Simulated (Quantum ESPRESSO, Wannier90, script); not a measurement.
# VPt3: a test of exchange couplings that could not be completed, part 2 of 2

Aim: exchange couplings of VPt3 from a Wannier model, and a test of them on the energies of other orders.

Quantum ESPRESSO, Wannier90 and TB2J; PBE, plane waves, collinear spins.

So far. Step 2 (The magnetic state): The run ends ferromagnetic; some typed moments changed sign, turned or fell under 0.15 μB.

**8. Order ferro ++++**

Level of this step: PBE plane-wave DFT, collinear spins, PseudoDojo norm-conserving scalar-relativistic potentials (Quantum ESPRESSO).

order.in

```
&control
  calculation = 'scf', prefix = 'w', outdir = './tmp', pseudo_dir = './pseudo'
/
&system
  ibrav = 0, nat = 4, ntyp = 2
  ecutwfc = 57
  occupations = 'smearing', smearing = 'fd', degauss = 0.003675
  nspin = 2
  starting_magnetization(1) = 0.173
  starting_magnetization(2) = 0.050
/
&electrons
  conv_thr = 1e-07, mixing_beta = 0.25, mixing_mode = 'local-TF', electron_maxstep = 100
/
CELL_PARAMETERS angstrom
 -1.93050000 1.93050000 3.91200000
 1.93050000 -1.93050000 3.91200000
 1.93050000 1.93050000 -3.91200000
ATOMIC_SPECIES
 V 1.0 V.upf
 Pt 1.0 Pt.upf
ATOMIC_POSITIONS crystal
 V 0.00000000 0.00000000 0.00000000
 Pt 0.50000000 0.50000000 0.00000000
 Pt 0.75000000 0.25000000 0.50000000
 Pt 0.25000000 0.75000000 0.50000000
K_POINTS automatic
 11 11 11 0 0 0
```

Command:

```
$ OMP_NUM_THREADS=1 mpirun -n 4 pw.x -nk 4 -in order.in > order.out
```

What it wrote:

```text
[excerpt: banner, timings and solver notes left out]
[banner, memory and clock lines left out]
     bravais-lattice index     =            0
     lattice parameter (alat)  =       9.0149  a.u.
     unit-cell volume          =     393.5456 (a.u.)^3
     number of atoms/cell      =            4
     number of atomic types    =            2
     number of electrons       =        67.00
[...]
xc contribution           =    -165.61009720 Ry
     ewald contribution        =    -707.99078549 Ry
     total magnetization       =     0.68 Bohr mag/cell
     absolute magnetization    =     1.00 Bohr mag/cell
     convergence has been achieved in  13 iterations
     XML data file, charge density, pseudopotentials, collected wavefunctions
                                        0.00s GPU  (    2722 calls)
                                        0.00s GPU  (    2722 calls)
[key lines of the parts left out:]
!    total energy              =    -931.19338166 Ry
the Fermi energy is    22.4862 ev
```

Wall time 7.1 min (4 MPI ranks of Arm Neoverse N1, shared host).

The run ends ferromagnetic, with a largest moment of 0.75 μB and 0.000 eV an atom from the first run.

**9. Order antiferro q=(1/2,1/2,1/2) +−+−+−+−**

order.in

```
&control
  calculation = 'scf', prefix = 'w', outdir = './tmp', pseudo_dir = './pseudo'
/
&system
  ibrav = 0, nat = 8, ntyp = 4
  ecutwfc = 57
  occupations = 'smearing', smearing = 'fd', degauss = 0.003675
  nspin = 2
  starting_magnetization(1) = 0.173
  starting_magnetization(2) = -0.173
  starting_magnetization(3) = 0.050
  starting_magnetization(4) = -0.050
/
&electrons
  conv_thr = 1e-07, mixing_beta = 0.25, mixing_mode = 'local-TF', electron_maxstep = 100
/
CELL_PARAMETERS angstrom
 -3.86100000 3.86100000 7.82400000
 0.00000000 0.00000000 7.82400000
 0.00000000 3.86100000 0.00000000
ATOMIC_SPECIES
 V1 1.0 V.upf
 V2 1.0 V.upf
 Pt1 1.0 Pt.upf
 Pt2 1.0 Pt.upf
ATOMIC_POSITIONS crystal
 V1 0.00000000 0.00000000 0.00000000
 V2 0.50000000 0.00000000 0.00000000
 Pt1 0.00000000 0.50000000 0.00000000
 Pt2 0.50000000 0.50000000 0.00000000
 Pt1 0.00000000 0.25000000 0.50000000
 Pt2 0.50000000 0.25000000 0.50000000
 Pt1 0.50000000 0.75000000 0.50000000
 Pt2 0.00000000 0.75000000 0.50000000
K_POINTS automatic
 11 11 11 0 0 0
```

What it wrote:

```text
[excerpt: banner, timings and solver notes left out]
[banner, memory and clock lines left out]
     bravais-lattice index     =            0
     lattice parameter (alat)  =      18.0298  a.u.
     unit-cell volume          =     787.0912 (a.u.)^3
     number of atoms/cell      =            8
     number of atomic types    =            4
     number of electrons       =       134.00
[...]
xc contribution           =    -331.21870911 Ry
     ewald contribution        =   -1415.98157097 Ry
     total magnetization       =    -0.00 Bohr mag/cell
     absolute magnetization    =     1.92 Bohr mag/cell
     convergence has been achieved in  15 iterations
     XML data file, charge density, pseudopotentials, collected wavefunctions
                                        0.00s GPU  (    3766 calls)
                                        0.00s GPU  (    3766 calls)
[key lines of the parts left out:]
!    total energy              =   -1862.38688539 Ry
the Fermi energy is    22.5091 ev
```

The job ended after 40 min (4 MPI ranks; 2.7 h of CPU time).

The run ends antiferromagnetic, with a largest moment of 0.75 μB and 0.000 eV an atom from the first run.

**10. Order antiferro q=(0,1/2,0) +−+−−++−**

This run holds the same structure in another cell (a 9.541 → 4.770 Å, b 7.824 → 9.541 Å, c 3.861 → 4.770 Å, α 90.0 → 132.3°, β 66.1 → 132.3°, γ 34.9 → 69.8°).

order.in

```
&control
  calculation = 'scf', prefix = 'w', outdir = './tmp', pseudo_dir = './pseudo'
/
&system
  ibrav = 0, nat = 8, ntyp = 4
  ecutwfc = 57
  occupations = 'smearing', smearing = 'fd', degauss = 0.003675
  nspin = 2
  starting_magnetization(1) = 0.173
  starting_magnetization(2) = -0.173
  starting_magnetization(3) = 0.050
  starting_magnetization(4) = -0.050
/
&electrons
  conv_thr = 1e-07, mixing_beta = 0.25, mixing_mode = 'local-TF', electron_maxstep = 100
/
CELL_PARAMETERS angstrom
 -1.93050000 1.93050000 3.91200000
 3.86100000 -3.86100000 7.82400000
 1.93050000 1.93050000 -3.91200000
ATOMIC_SPECIES
 V1 1.0 V.upf
 V2 1.0 V.upf
 Pt1 1.0 Pt.upf
 Pt2 1.0 Pt.upf
ATOMIC_POSITIONS crystal
 V1 0.00000000 0.00000000 0.00000000
 V2 0.00000000 0.50000000 0.00000000
 Pt1 0.50000000 0.25000000 0.00000000
 Pt2 0.50000000 0.75000000 0.00000000
 Pt2 0.75000000 0.12500000 0.50000000
 Pt1 0.75000000 0.62500000 0.50000000
 Pt1 0.25000000 0.37500000 0.50000000
 Pt2 0.25000000 0.87500000 0.50000000
K_POINTS automatic
 12 6 12 0 0 0
```

What it wrote:

```text
[excerpt: banner, timings and solver notes left out]
[banner, memory and clock lines left out]
     bravais-lattice index     =            0
     lattice parameter (alat)  =       9.0149  a.u.
     unit-cell volume          =     787.0912 (a.u.)^3
     number of atoms/cell      =            8
     number of atomic types    =            4
     number of electrons       =       134.00
     number of Kohn-Sham states=           80
     kinetic-energy cutoff     =      57.0000  Ry
[...]
total energy              =   -1862.38205035 Ry
     estimated scf accuracy    <       0.00441796 Ry
     total magnetization       =    -0.00 Bohr mag/cell
     absolute magnetization    =     1.75 Bohr mag/cell
     iteration #  9     ecut=    57.00 Ry     beta= 0.25
     total energy              =   -1862.38281349 Ry
     estimated scf accuracy    <       0.00201650 Ry
     total magnetization       =    -0.00 Bohr mag/cell
     absolute magnetization    =     1.46 Bohr mag/cell
     iteration # 10     ecut=    57.00 Ry     beta= 0.25
     iteration # 10     ecut=    57.00 Ry     beta= 0.25
```

Run time: 41 min. Hardware: 4 MPI ranks.

The run was cut off at its time limit.

**11. What came out**

```json
{
 "test of the couplings": "not completed"
}
```

Fewer than two orders converged with their typed signs and full moments, so there is no difference of energies to predict.

[Logs and program files are shortened in this print: banners, set-up blocks, solver, clock and traceback lines can be left out without a mark of their own.]

[Logs are printed without paths, hosts, clocks, repeated set-up lines and the standing remarks that a program may print on its own settings, such as how far it seeks lower states.]

[Hosts, paths, dates, database ids (printed as entryN), source tags and the programs' standing remarks are cut or masked in the printed files.]

[Where a cell is said to come from a database of computed structures, the database is the Materials Project.]

[Lattice constants of own cells that a recipe calls measured were typed without a cited source.]

[This study's Quantum ESPRESSO runs used version 7.5.]
